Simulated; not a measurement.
# Charge state −1 of V_Al-O_N in AlN (P6_3mc), part 2 of 2

Aim: the structure, spin and electronic states of V_Al-O_N in AlN (P6_3mc) with charge −1. The model is a cell of 72 host atoms with 1 site emptied and 1 O put on a site of the host.

Plane-wave PAW DFT, PBE; relaxation and single points of a defect supercell at fixed charge in a uniform background.

So far: Starting point; Geometry, PBE.

## (3) Single point on the relaxed structure

Level of this step: plane-wave PAW DFT, PBE; single point of a charged defect supercell on the structure relaxed with PBE.

This run also reports how far each state near the gap is spread, and the spin density at the nuclei.

Input file qm1_M1.point/input.yaml:

```yaml
crystal:
  checkpoint: "../qm1_M1.relax_smeared.run"
  host: checkpoint
total_charge: -1
basis:
  ecutwfc: 420
  xc_grid: 2
hamiltonian:
  xc: pbe
kpoints:
  mp_grid: { grid: [1, 1, 1] }
magnetization:
  spin_polarized: true
  initial_magnetization: 1
  spin_locking: { lock_magnetization: hard }
scf:
  occupations: { method: fermi_dirac, width: 0.01 }
  max_iter: 100
output:
  forces: true
  eigenvalues: true
  charged_corrections:
    epsilon: [4.48, 4.48, 4.7]
    static_epsilon: [8.29, 8.29, 9.84]
    defect_position: [0.444444, 0.555556, 0.4985]
  eigenstates: { localisation: true }
  populations: true
  efg: {}
  band_densities: [{ bands: [v1, v1] }, { bands: [c1, c1] }]
  write_density: true
  write_potential: true
  volumetric_format: npy
checkpoint:
  read: "../qm1_M1.relax_smeared.run"
  write: "../qm1_M1.point.run"
  compress: false
  write_wavefunctions: false
  write_every: 100000
```

Command:

```sh
dft run input.yaml --threads 4 --pin off --max-ram 7536MiB --backend cpu --events-out ev --progress --plain --runs-dir out
```

Numbers of over 12 decimals in the logs are rounded to 6 here.

The program printed:

```text
[...]
Warning: at least one further symmetry operation maps every atom of the structure, as the run holds it, onto an atom to within 3.06e-5 (fractional), and is not used: no operation is sought that the atoms, as the run holds them, miss by more than 2.00e-5, [...]
crystal.checkpoint: the structure is that of <dir>, a `relax` run, at its step 9: its result, under pbe at a charge of -1 e; 71 atoms read, 0 with a starting moment; crystal.structure_sha256 for this input is
[...]
Crystal: 71 atoms, lattice volume = 766.450 Å³
Basis set: ecut = 420 eV, 14913 PW (Γ), exchange–correlation on 128×128×144 points (8 copies of the dense FFT grid, shifted against one another)
Bands: 215, of which v1, the nominal top of the filled ones, is band 144 counted from 1 (143 counted from 0)
Symmetry: 1 space group operations
[...]
k-points: 1
[...]
Stability of the state it starts from, as read at its close in the collinear treatment: not read negative (Ritz values of 1 − χ₀K, real part plus size of imaginary part, from 1.1 to 8.3, by its mixing steps under no symmetry); [...]
Starting moments: Σ|m| = 1 μB on 71 of 71 sites; this step starts from the density that it was given
[...]
SCF iter   1: F=—  HF=-32901.894804 eV  |F-HF|=—  |Δ(HF+E_count)|=         —  Δρ=2.93e-7 (↑2.69e-7 ↓2.93e-7)  dr2=2.57e-9  dr2_m=7.75e-11  M=1.000 μB ∫|m|=1.112 μB  β_m=0.30  ethr=2.78e-12  ⟨swp⟩=4.5  Hψ=1016  notcnv=0
[...]
SCF iter   2: F=-32901.894804 eV  HF=-32901.894804 eV  |F-HF|=2.18e-11  |Δ(HF+E_count)|=  6.55e-11  Δρ=2.08e-7 (↑1.78e-7 ↓2.08e-7)  dr2=1.13e-9  dr2_m=2.73e-11  M=1.000 μB ∫|m|=1.112 μB  ethr=1.00e-12  ⟨swp⟩=6.5  Hψ=1659  notcnv=0
SCF 1 converged in 2 iterations: F = -32901.894804 eV  dr2 = 1.13e-9
[...]
SCF converged after 2 iterations
[...]
Magnetization: 1.0000 μB (144.0000 up, 143.0000 down)
Absolute magnetization: 1.1152 μB (∫|ρ↑−ρ↓|, with the PAW one-centre terms)
[...]
Per-site moments (μB) at R_I (Å): [(4.182352783702286e-5, 0.778895), (0.000357909, 0.756111), (0.000173968, 0.781925), [... 68 left out ...]
Free energy (F): -32901.894804 eV
[...]
Internal energy: -32901.894800 eV  (E = F + TS)
E sigma→0 (E₀):  -32901.894802 eV
Entropy (-TS):   -0.000004 eV (-0.000 meV/atom)
Fermi energy:    7.769029 (↑ 9.146756, ↓ 7.769029) eV
[...]
--- Forces (eV/Å), atoms counted from 1 ---
  atom   1  Al    -0.00056618     0.00009342     0.00015335
  atom   2  Al    -0.00023285     0.00136754    -0.00023601
  [... 9 atoms left out ...]
  atom  12  O     -0.00039775    -0.00014371     0.00229374
  atom  13  Al     0.00089006     0.00048444     0.00044570
  [... 19 atoms left out ...]
  atom  33  Al     0.00018644    -0.00008319     0.00030890
  [... 1 atom left out ...]
  atom  35  N      0.00049263    -0.00008792    -0.00043295
  atom  36  Al    -0.00057148    -0.00005668    -0.00021383
  [... 1 atom left out ...]
  atom  38  N      0.00006918    -0.00081832    -0.00104983
  [... 1 atom left out ...]
  atom  40  Al     0.00013264    -0.00001729     0.00082243
  atom  41  Al     0.00166529    -0.00024677     0.00027806
  [... 1 atom left out ...]
  atom  43  N     -0.00086701     0.00062366     0.00025052
  atom  44  Al    -0.00032377     0.00004708    -0.00012797
  [... 27 atoms left out ...]
  max |Σ_I F_I| component: 8.77e-5 eV/Å
--- PAW observables at the nuclei: V_zz in 10²¹ V/m², potentials from the cell's mean, atoms counted from 1 ---
  [... 22 lines on atoms farther from the defect left out ...]
  atom  12  O  V_zz =    -6.312131   η = 0.0989   by run symmetry: allowed
            electrostatic potential = -623.171149 V   contact ρ = 2154.541306 e/Å³   contact ρ_s (e/Å³): all electrons -0.001562, valence +0.000534
  atom  13  Al V_zz =    -2.762162   η = 0.1836   by run symmetry: allowed
[...]
atom  33  Al V_zz =    -1.138123   η = 0.1977   by run symmetry: allowed
[...]
atom  35  N  V_zz =    +4.454019   η = 0.2311   by run symmetry: allowed
[...]
atom  36  Al V_zz =    -2.751981   η = 0.3930   by run symmetry: allowed
[...]
atom  38  N  V_zz =    -0.816711   η = 0.1116   by run symmetry: allowed
[...]
atom  40  Al V_zz =    -1.136825   η = 0.2000   by run symmetry: allowed
[...]
atom  41  Al V_zz =    -1.728387   η = 0.3137   by run symmetry: allowed
[...]
atom  43  N  V_zz =    +4.464024   η = 0.2304   by run symmetry: allowed
[...]
atom  44  Al V_zz =    -2.752260   η = 0.3929   by run symmetry: allowed
[...]
F Makov-Payne    = n/a  (the rows are of the electrons' constant alone; dft place-levels tells what screens the charge)
[...]
--- Band table (eV) ---
[...]
--- Löwdin populations: 71 sites ---
  site symbol       q [e]    m [muB]
     0     Al      1.9052     0.0001
     1     Al      1.8386    -0.0004
  [... 9 atoms left out ...]
    11      O      6.8163     0.0015
    12     Al      1.9075    -0.0001
  [... 19 atoms left out ...]
    32     Al      1.9029    -0.0066
  [... 1 atom left out ...]
    34      N      5.9060     0.4391
    35     Al      1.9002     0.0000
  [... 1 atom left out ...]
    37      N      6.0812     0.0021
  [... 1 atom left out ...]
    39     Al      1.9029    -0.0067
    40     Al      1.9099    -0.0132
  [... 1 atom left out ...]
    42      N      5.9057     0.4399
    43     Al      1.9002     0.0000
  [... 27 atoms left out ...]
  spilling = 0.008330 (of n_electrons = 287.000000)
--- Band densities, each state counted as filled ---
  window                                       electrons  max residual (eV)  cut levels
  bands: [v1, v1]                    1.000000 + 1.000000             6.4e-6           0
  bands: [c1, c1]                    1.000000 + 1.000000             3.5e-6           0
```

It took 6.9 s on 4 threads of AMD EPYC 9R45, shared host; peak memory 1.3 GiB.

From eigenstates.tsv, first k-point; energies on the run's zero. The participation number counts the atoms that a state is spread over, of 71; bands count from 0.

```tsv
spin	band	energy (eV)	occupation	participation	largest share on	share
down	137	6.343	1.00	18.3	N38	0.18
down	138	6.509	1.00	29.3	N38	0.11
down	139	6.523	1.00	18.4	N38	0.16
down	140	6.639	1.00	41.0	N35	0.04
down	141	7.012	1.00	8.2	N35	0.22
down	142	7.658	1.00	4.0	N38	0.48
down	143	7.880	0.00	3.8	N43	0.36
down	144	10.759	0.00	69.0	O12	0.02
down	145	11.857	0.00	64.7	Al18	0.03
down	146	11.882	0.00	65.1	Al18	0.03
down	147	12.412	0.00	47.0	O12	0.05
up	138	6.413	1.00	21.1	N43	0.11
up	139	6.503	1.00	18.1	N38	0.17
up	140	6.591	1.00	21.2	N43	0.11
up	141	6.619	1.00	40.8	N32	0.04
up	142	6.989	1.00	4.5	N35	0.32
up	143	7.547	1.00	2.8	N38	0.59
up	144	10.747	0.00	69.0	O12	0.02
up	145	11.858	0.00	64.7	Al18	0.03
up	146	11.879	0.00	65.2	Al18	0.03
up	147	12.408	0.00	46.4	O12	0.05
up	148	12.466	0.00	48.1	Al22	0.05
```

Under PBE at the zone centre alone, the highest filled state is spin down, spread over 4 of 71 atoms, and the lowest empty one, 0.22 eV above it, is spin down, spread over 4 of 71 atoms.

Löwdin populations of the atoms near the centre, and their excess over far atoms of the same element, which can also hold differences between inequivalent host sites (the log counts sites from 0):

```tsv
atom	distance from the centre (Å)	electrons	excess
N43	2.12	5.906	-0.141
N35	2.13	5.906	-0.140
O12	2.18	6.816	-
N38	2.25	6.081	0.035
Al44	3.09	1.900	-0.002
Al36	3.09	1.900	-0.002
Al13	3.10	1.908	0.005
Al41	3.10	1.910	0.008
```

The largest moments in the atoms' spheres: N43 0.29, N35 0.29, N28 0.08, N51 0.01, N59 0.01, N34 0.01 μB.

Isotropic hyperfine couplings from the contact spin densities (Fermi contact term with core polarisation, no dipolar part), the largest:

```tsv
atom	isotope	distance from the centre (Å)	contact spin density (e/Å³)	A (MHz)
Al41	27Al	3.10	-0.122	-21.0
Al26	27Al	3.11	-0.122	-21.0
Al65	27Al	3.12	-0.0830	-14.3
Al57	27Al	3.12	-0.0829	-14.3
N43	14N	2.12	0.285	13.6
N35	14N	2.13	0.284	13.6
Al40	27Al	3.11	-0.0743	-12.8
Al33	27Al	3.11	-0.0742	-12.8
Al49	27Al	5.41	-0.0200	-3.5
Al25	27Al	5.39	-0.0172	-3.0
```

Spin density in the ac plane at fractional y = 0.556, through the centre, with atoms of Al and N within 0.45 Å of it.

Values in units of 1e-2 e/Å³, 13 rows by 16 columns, each cell a mean:
```
 0.0  0.0  0.0  0.0  0.0  0.0  0.0  0.0  0.0  0.0  0.0  0.0  0.0  0.0  0.0  0.0
 0.0  0.0  0.0  0.0  0.0  0.0  0.0  0.0  0.0  0.0  0.0  0.0  0.0  0.0  0.0  0.0
 0.0  0.0  0.0  0.0  0.0  0.0  0.0  0.0  0.0  0.0  0.0  0.0  0.0  0.0  0.0  0.0
 0.0  0.0  0.0  0.0  0.0  0.0  0.0 -0.1  0.0  0.0  0.0  0.0  0.0  0.0  0.0  0.0
 0.0  0.0  0.0  0.0  0.0  0.0  0.0 -0.1  0.0  0.0  0.0  0.0  0.0  0.0  0.0  0.0
 0.0  0.0  0.0  0.0  0.0  0.0  0.0  0.0  0.0  0.2  0.1  0.0  0.0  0.0  0.0  0.0
 0.0  0.0  0.0  0.0  0.0  0.0  0.0 -0.1  0.3  1.5  1.1  0.0  0.0  0.0  0.1  0.0
 0.0  0.0  0.0  0.0  0.0  0.0  0.0 -0.1  0.5  2.0  1.0 -0.2 -0.1  0.0  0.1  0.0
 0.0  0.0  0.0  0.0  0.0  0.0  0.0 -0.1  0.0  0.2  0.0 -0.1  0.0  0.0  0.0  0.0
 0.0  0.0  0.0  0.0  0.0  0.0  0.0 -0.1  0.0  0.0  0.0  0.0  0.1  0.0  0.0  0.0
 0.0  0.0  0.0  0.0  0.0  0.0  0.2  0.2  0.1  0.0  0.0  0.1  0.2  0.0  0.0  0.0
 0.0  0.0  0.0  0.0  0.0  0.0  0.0  0.0  0.0  0.0  0.0  0.0  0.1  0.1  0.0  0.0
 0.0  0.0  0.0  0.0  0.0  0.0  0.0  0.0  0.0  0.0  0.0  0.0  0.0  0.0  0.0  0.0
```
Columns run along a (9.4 Å), rows up along c (10.0 Å). Atoms in or near the plane, at fractional coordinates: Al at (0.11, 0.50), N at (0.11, 0.19), Al at (0.11, 0.00), N at (0.11, 0.69), N at (0.44, 0.19), Al at (0.44, 0.99), N at (0.44, 0.72), Al at (0.78, 0.50), N at (0.78, 0.19), Al at (0.78, 0.00), N at (0.78, 0.69).

Electrostatic potential energy in the ac plane at fractional y = 0.556, through the centre, with atoms of Al and N within 0.45 Å of it. With pseudopotentials it is smooth inside the atoms' cores, unlike the true potential.

Ten even steps from '_' (-42 eV) to '@' (14 eV), each cell a mean:
```
##**####**##%%@@%%****####**##%%@@%%****##****%%%%%%
%%##******%%@@@@%%##********%%@@@@%%##******##%%@@@@
@@%%%%%%%%@@@@@@@@%%%%####%%@@@@@@@@%%%%%%%%%%@@@@@@
@@@@@@@@@@@@%%%%@@@@@@@@@@@@@@@@%%@@@@@@@@@@@@@@%%%%
%%@@@@@@@@%%%%##%%%%@@%%%%@@%%%%##%%@@@@@@@@@@%%%%%%
%%%%####%%%%######%%++..::**%%######%%%%**##%%######
%%**..__==%%######%%::____++%%####%%##::__::##%%####
%%++____::%%%%%%%%@@**::--##@@%%%%%%##..__..##%%%%%%
@@##==--**@@@@@@@@@@@@@@@@@@@@@@@@@@%%**--++%%@@@@@@
%%%%####%%%%@@@@@@@@@@@@@@@@@@@@@@@@%%######%%@@@@@@
%%********##%%@@@@@@@@@@@@@@@@@@@@%%##******##%%@@@@
##**####****%%@@@@@@@@@@@@@@@@@@@@%%**##%%##**%%@@%%
##**####****%%@@@@@@@@@@@@@@@@@@@@%%****##****%%@@%%
%%##******%%%%@@@@@@@@@@@@@@@@@@@@%%##******##%%@@@@
@@%%%%%%%%%%@@@@@@@@@@@@@@@@@@@@@@@@@@%%%%%%%%@@@@@@
@@@@@@@@@@@@%%%%@@@@@@@@@@@@@@@@@@@@@@@@@@@@@@@@%%%%
%%@@@@@@@@%%%%##%%%%@@@@@@@@%%%%%%%%@@@@@@@@%%%%##%%
%%%%##**%%%%######%%%%####%%%%######%%%%##%%%%######
%%++..__==%%######%%==....**%%####%%##--__::##%%####
%%++____--%%%%%%%%%%::____++%%%%%%%%##..__..**%%%%%%
@@##====##@@@@@@@@@@**--==##@@@@@@@@%%++--++%%@@@@@@
%%%%######%%@@@@@@@@%%####%%@@@@@@@@%%######%%@@@@@@
%%********##%%@@@@%%******##%%@@@@%%##******##%%@@@@
##**##%%****%%@@%%****####**##%%@@%%**##%%##**%%@@%%
```
Columns run along a (9.4 Å; values clipped at the 3rd and 97th percentile), rows up along c (10.0 Å). Atoms in or near the plane, at fractional coordinates: Al at (0.11, 0.50), N at (0.11, 0.19), Al at (0.11, 0.00), N at (0.11, 0.69), N at (0.44, 0.19), Al at (0.44, 0.99), N at (0.44, 0.72), Al at (0.78, 0.50), N at (0.78, 0.19), Al at (0.78, 0.00), N at (0.78, 0.69).

Valence density in the ac plane at fractional y = 0.556, through the centre, with atoms of Al and N within 0.45 Å of it. It is the smooth field of the valence electrons, not physical close to the nuclei.

Ten even steps from '_' (0.0 e/Å³) to '@' (3.6 e/Å³), each cell a mean:
```
____________......____________......__________......
____________......____________......__________......
____________________________________________________
____________________________________________________
____________________..::::..________________________
__..::::..________..==##**--..______..::--::..______
..--##%%++..______::**@@@@==..______::**%%**::..____
..==@@@@**::______..--**++::..______::##@@%%--..____
__::++++--..__________....__________..--++==..______
____......____________________________......________
____________________________________________________
____________________________________________________
______________________________________________......
______________________________________________......
____________________________________________________
____________________________________________________
____________________________________________________
__..::--::..________..::::..________..::::::..______
..==##%%++..______..++%%##--..______::**%%**::..____
..==%%@@**..______::**@@@@==..______::##@@%%--..____
__::==++--..______..--**++::________..==**==..______
____......__________......____________......________
____________________________________________________
____________________________________________________
```
Columns run along a (9.4 Å), rows up along c (10.0 Å). Atoms in or near the plane, at fractional coordinates: Al at (0.11, 0.50), N at (0.11, 0.19), Al at (0.11, 0.00), N at (0.11, 0.69), N at (0.44, 0.19), Al at (0.44, 0.99), N at (0.44, 0.72), Al at (0.78, 0.50), N at (0.78, 0.19), Al at (0.78, 0.00), N at (0.78, 0.69).

From the caveats of place-levels on the PBE run of this state at the zone centre alone, each cut to its opening words:

- charge −1 (1 μB): it parts from the run at its places by a charge that spreads by about 2.5 Å along one vector (1.7 Å or more is wide), by its potential at epsilon [4.48, 4.48, [...]
- charge −1 (1 μB): its only k-point is the zone centre, where a defect's energies can be off by tenths of an eV or more

## (4) Results

```json
{
 "charge": "−1",
 "total moment": "1.00 μB, locked in the input",
 "energy gained in the first finished relaxation of this state as set up": "2.80 eV, from the randomly displaced start",
 "largest displacement from the ideal sites": "0.34 Å",
 "atoms nearest to the centre": "N 2.12, N 2.13, O 2.18, N 2.25, Al 3.09, Al 3.09, Al 3.10, Al 3.10, Al 3.11, Al 3.11, Al 3.11, Al 3.12, Al 3.12, Al 3.12 Å",
 "highest filled state at the first k-point": "spin down, spread over 4 of 71 atoms",
 "lowest empty state at the first k-point": "0.22 eV above it, spin down, spread over 4 of 71 atoms",
 "largest moment in an atom's sphere": "0.29 μB on N43; 1 other comes within a tenth of that",
 "largest contact hyperfine coupling": "-21 MHz (27Al, Al41)"
}
```

At charge −1 the cell relaxes by 2.80 eV from its start (a figure that depends in part on that start) in its first finished relaxation; after the last one (PBE) atoms stand up to 0.34 Å from the ideal sites; at the first k-point the highest filled state is spread over 4 of 71 atoms and the lowest empty one lies 0.22 eV above it. place-levels (PBE) holds charge −1 at 1 μB. The energy fell by 2.804 eV from the randomly displaced start; against the sites as typed, N38 ends farthest off, by 0.34 Å, once the mean shift is taken out. Against a neutral run at the same places, place-levels reads the difference in charge as wide (2.53 Å where it is widest against the cell, wide from 1.74 Å); the carrier so read can be that of either run. Limits: sampling at the zone centre alone can move energies of charged and open-shell states by tenths of an eV or more in cells of this size; PBE makes the gap too small and tends to spread out bound carriers.

[Logs are printed without paths, hosts, clocks, repeated set-up lines and the standing remarks that a program may print on its own settings, such as how far it seeks lower states.]

[Hosts, paths, dates, database ids (printed as entryN), source tags and the programs' standing remarks are cut or masked in the printed files.]

[A defect's name tells the site on which it was built; relaxed atoms can leave that site.]

[For some hosts the program warned that the k-mesh of the response run may be too coarse for force constants and the static dielectric constant; such warnings are not shown here.]
